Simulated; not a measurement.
# Cost against accuracy in the optics of ZrAsPb (model structure)

How far do the settings move the optical read-outs of ZrAsPb (model structure)? The cell was made here by substitution or stacking, whether or not such a phase is known. It was built so: All Ge replaced by Pb and Sb replaced by As in the P4/nmm structure of ZrGeSb.

Calculated with an electronic-structure code; DFT, PBE, plane-wave PAW, default files, scalar-relativistic, independent-particle optical response without local fields.

This is a report of a sequence of runs, with most program output left out.

### 1. Starting point

It takes space group P4/nmm (No. 129, tetragonal). The conventional cell has a = 3.869 Å, b = 3.869 Å, c = 8.824 Å, α = 90.00°, β = 90.00°, γ = 90.00°. Nearest to Pb lie 4 Pb at 2.74 Å and 4 Zr at 2.93 Å. Nearest to Zr lie 4 Pb at 2.93 Å and 5 As at 3.00 to 3.20 Å. Nearest to As lie 5 Zr at 3.00 to 3.20 Å. All Ge replaced by Pb and Sb replaced by As in the P4/nmm structure of ZrGeSb. Farther neighbours are not listed.

Coordinates:

```cif
data_structure
_symmetry_space_group_name_H-M 'P 1'
_symmetry_Int_Tables_number 1
_cell_length_a 3.8692
_cell_length_b 3.8692
_cell_length_c 8.8236
_cell_angle_alpha 90.000
_cell_angle_beta 90.000
_cell_angle_gamma 90.000
_cell_volume 132.09
loop_
_atom_site_label
_atom_site_type_symbol
_atom_site_fract_x
_atom_site_fract_y
_atom_site_fract_z
_atom_site_occupancy
Pb1 Pb 0.00000 0.00000 0.00000 1
Pb2 Pb 0.50000 0.50000 0.00000 1
Zr3 Zr 0.00000 0.50000 0.75059 1
Zr4 Zr 0.50000 0.00000 0.24941 1
As5 As 0.00000 0.50000 0.38833 1
As6 As 0.50000 0.00000 0.61167 1
```

### 2. Relaxation

The structure was built or cut out here, so it is relaxed before any spectrum is computed.

This step: DFT, PBE, plane-wave PAW, default files, scalar-relativistic, relaxation.

input.yaml reads:

```yaml
crystal:
  lattice:
    - [3.86917905, 0.0, 0.0]
    - [0.0, 3.86917905, 0.0]
    - [0.0, 0.0, 8.82358829]
  atoms:
    - { symbol: Pb, position: [0.0, 0.0, 0.0] }
    - { symbol: Pb, position: [0.5, 0.5, 0.0] }
    - { symbol: Zr, position: [0.0, 0.5, 0.75058929] }
    - { symbol: Zr, position: [0.5, 0.0, 0.24941071] }
    - { symbol: As, position: [0.0, 0.5, 0.38832534] }
    - { symbol: As, position: [0.5, 0.0, 0.61167466] }
kpoints:
  mp_grid: { grid: [6, 6, 3] }
scf:
  occupations: { method: fermi_dirac, width: 0.05 }
hamiltonian:
  xc: pbe
  pseudopotentials: { kind: paw }
output:
  forces: true
  stress: true
relax:
  f_tol: 0.02
  max_steps: 50
  cell: {}
```

Started as:

```sh
> dft run input.yaml --threads 2 --pin off --max-ram 5120MiB --backend cpu --events-out ev --progress --plain --runs-dir out
```

Elapsed: 47 s, on 2 threads of Arm Neoverse V2, shared host; peak memory 0.51 GiB; 92 s of CPU time.

Step by step:

| step | energy less that of the first step (eV) | largest force component (eV/Å) | pressure (GPa) | volume (Å³) |
| --- | --- | --- | --- | --- |
| 1 | 0.0000 | 4.4784 | 10.45 | 132.09 |
| 2 | -1.5010 | 1.9099 | 2.59 | 137.95 |
| 3 | -2.1238 | 0.6586 | 2.29 | 137.11 |
| 4 | -2.2187 | 0.3605 | 0.87 | 139.51 |
| 5 | -2.2642 | 0.0647 | 0.75 | 140.76 |
| 6 | -2.2829 | 0.1348 | -0.22 | 142.76 |
| 7 | -2.3423 | 0.0405 | -1.37 | 146.11 |
| 8 | -2.3423 | 0.2339 | -0.36 | 143.82 |
| 9 | -2.3594 | 0.0399 | -0.30 | 144.27 |
| 10 | -2.3620 | 0.0574 | 0.10 | 143.63 |
| 11 | -2.3628 | 0.0167 | 0.14 | 143.88 |
| 12 | -2.3629 | 0.0036 | -0.01 | 144.17 |
| 13* | -2.3658 | 0.0037 | 0.01 | 144.17 |

Relaxation steps marked * repeat the geometry before them on a plane-wave basis chosen anew for their cell, so energy and pressure can jump there. Relaxation step 8 was tried and not accepted.

The run keeps the 16 symmetry operations that it works with, so distortions that break them were not tested.

| conventional cell, symmetrised | before | after | change |
| --- | --- | --- | --- |
| a (Å) | 3.869 | 4.115 | +6.4 % |
| b (Å) | 3.869 | 4.115 | +6.4 % |
| c (Å) | 8.824 | 8.514 | -3.5 % |
| volume (Å³/atom) | 22.02 | 24.03 | +9.1 % |

The atoms that moved most (Å, as changes of fractional coordinates times the final cell):

| atom | dx | dy | dz | length |
| --- | --- | --- | --- | --- |
| Zr4 | 0.000 | 0.000 | 0.772 | 0.772 |
| Zr3 | 0.000 | 0.000 | -0.772 | 0.772 |
| As6 | 0.000 | 0.000 | 0.322 | 0.322 |
| As5 | 0.000 | 0.000 | -0.322 | 0.322 |

The relaxed structure:

```xyz
6
Lattice="4.1150 0.0000 0.0000 0.0000 4.1150 0.0000 0.0000 0.0000 8.5142" Properties=species:S:1:pos:R:3 pbc="T T T"
Pb    0.0000    0.0000    0.0000
Pb    2.0575    2.0575    0.0000
Zr    0.0000    2.0575    5.6191
Zr    2.0575    0.0000    2.8951
As    0.0000    2.0575    2.9842
As    2.0575    0.0000    5.5300
```

The relaxation ends with a largest force component of 0.0037 eV/Å and a pressure of 0.01 GPa.

### 3. Spectrum

With the density converged, the vertical transitions are summed over the zone.

This step: DFT, PBE, plane-wave PAW, default files, scalar-relativistic, independent-particle optical response without local fields.

input.yaml reads:

```yaml
crystal:
  lattice:
    - [4.1149962665, 0.0, 0.0]
    - [0.0, 4.1149962665, 0.0]
    - [0.0, 0.0, 8.5142413807]
  atoms:
    - { symbol: Pb, position: [0.0, 0.0, 0.0] }
    - { symbol: Pb, position: [0.5, 0.5, 0.0] }
    - { symbol: Zr, position: [0.0, 0.5, 0.6599702424] }
    - { symbol: Zr, position: [0.5, 0.0, 0.3400297576] }
    - { symbol: As, position: [0.0, 0.5, 0.3504979876] }
    - { symbol: As, position: [0.5, 0.0, 0.6495020124] }
kpoints:
  mp_grid: { grid: [7, 7, 4] }
scf:
  occupations: { method: fermi_dirac, width: 0.1 }
hamiltonian:
  xc: pbe
  pseudopotentials: { kind: paw }
output:
  optics:
    e_range: [0, 25]
    de: 0.05
    sigma: 0.2
    drude_damping: 0.2
    nscf_kmesh: { grid: [8, 8, 4] }
    bands: auto
```

Run time: 6.5 min. Hardware: 2 threads; peak memory 3.3 GiB; 11 min of CPU time.

This step gave:

| Quantity | Value |
| --- | --- |
| main peak of the optical conductivity above 1 eV, first axis | 2.941 eV |
| centre of weight of the strongest loss peak in the window | 15.00 eV |
| Drude plasma energy, first axis | 5.445 eV |
| bands summed | 187 |
| spectra valid up to | 45.97 eV |
| program's estimate of the k-sum error in Im epsilon | 0.16 % |
| electrons in the f-sum | 69.21 |

The Im ε has structure finer than the step of the table below, so its rows give means over 1 eV, whole bins alone (the curve runs from 0.3 to 25 eV). Peaks (eV: height): E ∥ x or y 1.9: 30.6.

Im ε against photon energy; means over each step:

| photon energy (eV) | E ∥ x or y | E ∥ z |
| --- | --- | --- |
| 1 | 43.5 | 49.6 |
| 2 | 27.4 | 17.3 |
| 3 | 20.3 | 13.4 |
| 4 | 10.9 | 11.0 |
| 5 | 7.20 | 7.11 |
| 6 | 5.17 | 5.49 |
| 7 | 3.08 | 3.22 |
| 8 | 1.93 | 2.22 |
| 9 | 1.63 | 1.91 |
| 10 | 1.26 | 1.65 |
| 11 | 1.23 | 1.65 |
| 12 | 0.974 | 1.33 |
| 13 | 0.641 | 0.900 |
| 14 | 0.383 | 0.527 |
| 15 | 0.273 | 0.291 |
| 16 | 0.241 | 0.233 |
| 17 | 0.292 | 0.311 |
| 18 | 0.330 | 0.338 |
| 19 | 0.336 | 0.273 |
| 20 | 0.301 | 0.275 |
| 21 | 0.339 | 0.391 |
| 22 | 0.256 | 0.211 |
| 23 | 0.234 | 0.210 |
| 24 | 0.255 | 0.256 |

### 4. Carrier damping, 0.5 eV

The carriers' scattering rate is a typed number in the Drude term.

Edit input.yaml of step 3 so:

```diff
@@ -24,3 +24,3 @@
     sigma: 0.2
-    drude_damping: 0.2
+    drude_damping: 0.5
     nscf_kmesh: { grid: [8, 8, 4] }
```

Run time: 7.9 min. Hardware: 2 threads; peak memory 3.3 GiB; 13 min of CPU time.

Read-outs, printed or worked out from the files:

| Quantity | Value |
| --- | --- |
| main peak of the optical conductivity above 1 eV, first axis | 2.932 eV |

The Im ε, E ∥ x or y has structure finer than the step of the table below, so its rows give means over 0.5 eV, whole bins alone (the curve runs from 0.3 to 25 eV). Peaks (eV: height): base run 1.90: 30.6; carrier damping, 0.5 eV 1.90: 31.7.

The runs together, line E ∥ x or y. The Im ε, E ∥ x or y by photon energy; means over each step:

| photon energy (eV) | base run | carrier damping, 0.5 eV |
| --- | --- | --- |
| 1.0 | 39.9 | 46.4 |
| 1.5 | 25.7 | 28.1 |
| 2.0 | 29.1 | 30.1 |
| 2.5 | 24.8 | 25.4 |
| 3.0 | 20.6 | 21.0 |
| 3.5 | 14.7 | 14.9 |
| 4.0 | 10.6 | 10.7 |
| 4.5 | 9.10 | 9.20 |
| 5.0 | 7.13 | 7.20 |
| 5.5 | 5.47 | 5.52 |
| 6.0 | 5.10 | 5.14 |
| 6.5 | 4.66 | 4.69 |
| 7.0 | 3.01 | 3.04 |
| 7.5 | 1.99 | 2.01 |
| 8.0 | 1.94 | 1.96 |
| 8.5 | 2.00 | 2.01 |
| 9.0 | 1.59 | 1.60 |
| 9.5 | 1.34 | 1.35 |
| 10.0 | 1.24 | 1.24 |
| 10.5 | 1.33 | 1.33 |
| 11.0 | 1.22 | 1.22 |
| 11.5 | 1.05 | 1.06 |
| 12.0 | 0.974 | 0.979 |
| 12.5 | 0.881 | 0.885 |
| 13.0 | 0.626 | 0.630 |
| 13.5 | 0.475 | 0.478 |
| 14.0 | 0.379 | 0.382 |
| 14.5 | 0.308 | 0.311 |
| 15.0 | 0.275 | 0.277 |
| 15.5 | 0.239 | 0.241 |
| 16.0 | 0.245 | 0.247 |
| 16.5 | 0.249 | 0.251 |
| 17.0 | 0.293 | 0.295 |
| 17.5 | 0.327 | 0.329 |
| 18.0 | 0.319 | 0.321 |
| 18.5 | 0.361 | 0.362 |
| 19.0 | 0.335 | 0.336 |
| 19.5 | 0.304 | 0.306 |
| 20.0 | 0.299 | 0.300 |
| 20.5 | 0.317 | 0.318 |
| 21.0 | 0.349 | 0.350 |
| 21.5 | 0.298 | 0.299 |
| 22.0 | 0.251 | 0.252 |
| 22.5 | 0.250 | 0.251 |
| 23.0 | 0.231 | 0.232 |
| 23.5 | 0.232 | 0.233 |
| 24.0 | 0.265 | 0.265 |
| 24.5 | 0.243 | 0.244 |

The conductivity's main peak above 1 eV goes from 2.94 to 2.93 eV, the Drude plasma energy along the first axis stays at 5.45 eV and the centre of weight of the strongest loss peak stays at 15.0 eV, at about the same cost.

### 5. Sum at the mesh points, shifted, 8×8×4

How good is the plain sum over mesh points?

Edit input.yaml of step 4 so:

```diff
@@ -24,4 +24,5 @@
     sigma: 0.2
-    drude_damping: 0.5
-    nscf_kmesh: { grid: [8, 8, 4] }
+    drude_damping: 0.2
+    nscf_kmesh: { grid: [8, 8, 4], shift: [0.5, 0.5, 0.5] }
+    kdotp_interpolation: "off"
     bands: auto
```

Elapsed: 47 s, on 2 threads; peak memory 0.8 GiB.

Numbers from this step:

| Property | Result |
| --- | --- |
| centre of weight of the strongest loss peak in the window | 14.79 eV |
| Drude plasma energy, first axis | 4.343 eV |
| bands summed | 182 |
| spectra valid up to | 44.94 eV |
| electrons in the f-sum | 67.09 |

The sum runs over mesh points 0.19 Å⁻¹ apart with no interpolation, so peaks are partly noise of the mesh, and the Drude plasma energy, a sum over the Fermi surface, isn't converged.

The Im ε, E ∥ x or y has structure finer than the step of the table below, so its rows give means over 1 eV, whole bins alone (the curve runs from 0.3 to 25 eV). Peaks (eV: height): base run 1.9: 30.6; sum at the mesh points, shifted, 8×8×4 1.9: 30.5.

The runs together, line E ∥ x or y. Table of Im ε, E ∥ x or y by photon energy; means over each step:

| photon energy (eV) | base run | sum at the mesh points, shifted, 8×8×4 |
| --- | --- | --- |
| 1 | 43.5 | 38.6 |
| 2 | 27.4 | 25.5 |
| 3 | 20.3 | 20.6 |
| 4 | 10.9 | 10.7 |
| 5 | 7.20 | 7.22 |
| 6 | 5.17 | 5.13 |
| 7 | 3.08 | 3.16 |
| 8 | 1.93 | 1.92 |
| 9 | 1.63 | 1.59 |
| 10 | 1.26 | 1.30 |
| 11 | 1.23 | 1.18 |
| 12 | 0.974 | 1.04 |
| 13 | 0.641 | 0.622 |
| 14 | 0.383 | 0.377 |
| 15 | 0.273 | 0.272 |
| 16 | 0.241 | 0.246 |
| 17 | 0.292 | 0.299 |
| 18 | 0.330 | 0.324 |
| 19 | 0.336 | 0.342 |
| 20 | 0.301 | 0.311 |
| 21 | 0.339 | 0.324 |
| 22 | 0.256 | 0.258 |
| 23 | 0.234 | 0.234 |
| 24 | 0.255 | 0.255 |

The Drude plasma energy along the first axis goes from 5.45 to 4.34 eV and the centre of weight of the strongest loss peak goes from 15.0 to 14.8 eV, in 12 % of the base run's time.

### 6. Denser mesh, 11×11×6

A change of the response mesh tests the sum over the zone.

Edit input.yaml of step 5 so:

```diff
@@ -25,4 +25,3 @@
     drude_damping: 0.2
-    nscf_kmesh: { grid: [8, 8, 4], shift: [0.5, 0.5, 0.5] }
-    kdotp_interpolation: "off"
+    nscf_kmesh: { grid: [11, 11, 6] }
     bands: auto
```

Run time: 17 min. Hardware: 2 threads; peak memory 3.4 GiB.

This step gave:

```
main peak of the optical conductivity above 1 eV, first axis : 2.942 eV
centre of weight of the strongest loss peak in the window    : 15.00 eV
Drude plasma energy, first axis                              : 5.442 eV
bands summed                                                 : 185
spectra valid up to                                          : 45.39 eV
program's estimate of the k-sum error in Im epsilon          : 0.08 %
electrons in the f-sum                                       : 68.96
```

The Im ε, E ∥ x or y has structure finer than the step of the table below, so its rows give means over 1 eV, whole bins alone (the curve runs from 0.3 to 25 eV). Peaks (eV: height): base run 1.9: 30.6; denser mesh, 11×11×6 1.9: 30.6.

The runs together, line E ∥ x or y. The Im ε, E ∥ x or y by photon energy; means over each step:

| photon energy (eV) | base run | denser mesh, 11×11×6 |
| --- | --- | --- |
| 1 | 43.5 | 43.6 |
| 2 | 27.4 | 27.4 |
| 3 | 20.3 | 20.3 |
| 4 | 10.9 | 10.9 |
| 5 | 7.20 | 7.20 |
| 6 | 5.17 | 5.17 |
| 7 | 3.08 | 3.08 |
| 8 | 1.93 | 1.93 |
| 9 | 1.63 | 1.63 |
| 10 | 1.26 | 1.26 |
| 11 | 1.23 | 1.23 |
| 12 | 0.974 | 0.974 |
| 13 | 0.641 | 0.641 |
| 14 | 0.383 | 0.383 |
| 15 | 0.273 | 0.273 |
| 16 | 0.241 | 0.241 |
| 17 | 0.292 | 0.292 |
| 18 | 0.330 | 0.329 |
| 19 | 0.336 | 0.336 |
| 20 | 0.301 | 0.301 |
| 21 | 0.339 | 0.338 |
| 22 | 0.256 | 0.256 |
| 23 | 0.234 | 0.234 |
| 24 | 0.255 | 0.255 |

The conductivity's main peak above 1 eV stays at 2.94 eV, the Drude plasma energy along the first axis hardly moves (5.445 to 5.442 eV) and the centre of weight of the strongest loss peak stays at 15.0 eV, at 2.5 times the base run's time.

### 7. Sum at the mesh points, 8×8×4

Without k·p interpolation the sum runs over the mesh points alone, as most programs do it; it is cheaper and noisier.

Edit input.yaml of step 6 so:

```diff
@@ -25,3 +25,4 @@
     drude_damping: 0.2
-    nscf_kmesh: { grid: [11, 11, 6] }
+    nscf_kmesh: { grid: [8, 8, 4] }
+    kdotp_interpolation: "off"
     bands: auto
```

Run time: 77 s. Hardware: 2 threads; peak memory 1.4 GiB; 2.5 min of CPU time.

Read-outs, printed or worked out from the files:

| Quantity | Value |
| --- | --- |
| centre of weight of the strongest loss peak in the window | 14.97 eV |
| Drude plasma energy, first axis | 4.489 eV |
| bands summed | 187 |
| spectra valid up to | 46.00 eV |
| electrons in the f-sum | 68.31 |

The sum runs over mesh points 0.19 Å⁻¹ apart with no interpolation, so peaks are partly noise of the mesh, and the Drude plasma energy, a sum over the Fermi surface, isn't converged.

The Im ε, E ∥ x or y has structure finer than the step of the table below, so its rows give means over 0.5 eV, whole bins alone (the curve runs from 0.3 to 25 eV). Peaks (eV: height): base run 1.90: 30.6; sum at the mesh points, 8×8×4 1.85: 33.2.

The runs together, line E ∥ x or y. The Im ε, E ∥ x or y by photon energy; means over each step:

| photon energy (eV) | base run | sum at the mesh points, 8×8×4 |
| --- | --- | --- |
| 1.0 | 39.9 | 42.7 |
| 1.5 | 25.7 | 25.4 |
| 2.0 | 29.1 | 29.9 |
| 2.5 | 24.8 | 25.4 |
| 3.0 | 20.6 | 19.6 |
| 3.5 | 14.7 | 14.5 |
| 4.0 | 10.6 | 11.4 |
| 4.5 | 9.10 | 8.55 |
| 5.0 | 7.13 | 7.31 |
| 5.5 | 5.47 | 5.34 |
| 6.0 | 5.10 | 5.28 |
| 6.5 | 4.66 | 4.33 |
| 7.0 | 3.01 | 3.21 |
| 7.5 | 1.99 | 2.09 |
| 8.0 | 1.94 | 1.84 |
| 8.5 | 2.00 | 1.96 |
| 9.0 | 1.59 | 1.67 |
| 9.5 | 1.34 | 1.37 |
| 10.0 | 1.24 | 1.20 |
| 10.5 | 1.33 | 1.30 |
| 11.0 | 1.22 | 1.26 |
| 11.5 | 1.05 | 1.08 |
| 12.0 | 0.974 | 0.971 |
| 12.5 | 0.881 | 0.892 |
| 13.0 | 0.626 | 0.600 |
| 13.5 | 0.475 | 0.441 |
| 14.0 | 0.379 | 0.418 |
| 14.5 | 0.308 | 0.327 |
| 15.0 | 0.275 | 0.269 |
| 15.5 | 0.239 | 0.216 |
| 16.0 | 0.245 | 0.245 |
| 16.5 | 0.249 | 0.260 |
| 17.0 | 0.293 | 0.283 |
| 17.5 | 0.327 | 0.331 |
| 18.0 | 0.319 | 0.311 |
| 18.5 | 0.361 | 0.368 |
| 19.0 | 0.335 | 0.325 |
| 19.5 | 0.304 | 0.303 |
| 20.0 | 0.299 | 0.298 |
| 20.5 | 0.317 | 0.315 |
| 21.0 | 0.349 | 0.337 |
| 21.5 | 0.298 | 0.296 |
| 22.0 | 0.251 | 0.274 |
| 22.5 | 0.250 | 0.239 |
| 23.0 | 0.231 | 0.207 |
| 23.5 | 0.232 | 0.275 |
| 24.0 | 0.265 | 0.250 |
| 24.5 | 0.243 | 0.247 |

The Drude plasma energy along the first axis goes from 5.45 to 4.49 eV and the centre of weight of the strongest loss peak stays at 15.0 eV, in 20 % of the base run's time.

### 8. A changed input

In this try the input is made faulty on purpose, to show what that does.

Edit input.yaml of step 7 so:

```diff
@@ -16,2 +16,4 @@
   occupations: { method: fermi_dirac, width: 0.1 }
+  n_extra_bands: 1
+  max_iter: 60
 hamiltonian:
@@ -26,3 +28,2 @@
     nscf_kmesh: { grid: [8, 8, 4] }
-    kdotp_interpolation: "off"
-    bands: auto
+    bands: scf
```

Wall time 11 s (2 threads); peak memory 0.49 GiB.

The run ended with an error after its SCF cycle had converged; no result of it is taken.

The program's message: “Error: optics analysis refused: optics requires conduction headroom: the topmost of the 42 computed bands holds f = 2.000e0 of g_s = 2 at k-point 0 (solve channel 0), further from zero than 0.01 × g_s …”

The fault put into the input: too few empty bands for the window (output.optics.bands = "scf" and scf.n_extra_bands = 1).

The base run's input doesn't have this fault.

### 9. Runs side by side

Missteps, static runs and runs along another axis are left out of this table.

Times are for 2 threads of Arm Neoverse V2, shared host. Results by setting:

| no. | run | Drude plasma energy, first axis (eV) | centre of weight of the strongest loss peak in the window (eV) | time | memory (GiB) |
| --- | --- | --- | --- | --- | --- |
| 1 | spectrum | 5.445 | 15.00 | 6.5 min | 3.3 |
| 2 | carrier damping, 0.5 eV | 5.445 | 15.00 | 7.9 min | 3.3 |
| 3 | sum at the mesh points, shifted, 8×8×4 (k not converged) | 4.343 | 14.79 | 47 s | 0.8 |
| 4 | denser mesh, 11×11×6 | 5.442 | 15.00 | 17 min | 3.4 |
| 5 | sum at the mesh points, 8×8×4 (k not converged) | 4.489 | 14.97 | 77 s | 1.4 |

### 10. What came out

```yaml
main_peak_of_the_optical_conductivity_above_1_ev_first_axis: 2.94 eV
drude_plasma_energy_first_axis: 5.45 eV
centre_of_weight_of_the_strongest_loss_peak_in_the_window_first_axis: 15.0 eV
```

In words: The Drude plasma energy along the first axis, missteps apart, moves most in “sum at the mesh points, shifted, 8×8×4” (-20 %) and “sum at the mesh points, 8×8×4” (-18 %). It changes by under 1 % in “denser mesh, 11×11×6” and “carrier damping, 0.5 eV”. Along x the bare Drude plasma energy is 5.4 eV; Re ε first rises through zero at 1.50 eV, far lower, because interband transitions screen the carriers. Im ε is 24 there, so the loss peak at that energy is weak. Across the runs of step 9 the Drude plasma energy, first axis runs from 4.34 eV (sum at the mesh points, shifted, 8×8×4 (k not converged)) to 5.45 eV (spectrum), while the wall time spans a factor of 21. In the base run ε includes the program's bounded estimate of what the bands above those summed add. The carriers' damping of 0.2 eV is typed, not computed; at 0.8 eV the carriers give 23 % of Im ε along the first axis; the rest comes from the sum over bands, which at low energy also holds close bands and the noise of the mesh. Spin-orbit coupling is left out although heavy atoms are present. The Fermi-Dirac width of 0.1 eV acts as an electron temperature of 1200 K in the carriers' term.

[Logs are printed without paths, hosts, clocks, repeated set-up lines and the standing remarks that a program may print on its own settings, such as how far it seeks lower states.]

[Hosts, paths, dates, database ids (printed as entryN), source tags and the programs' standing remarks are cut or masked in the printed files.]
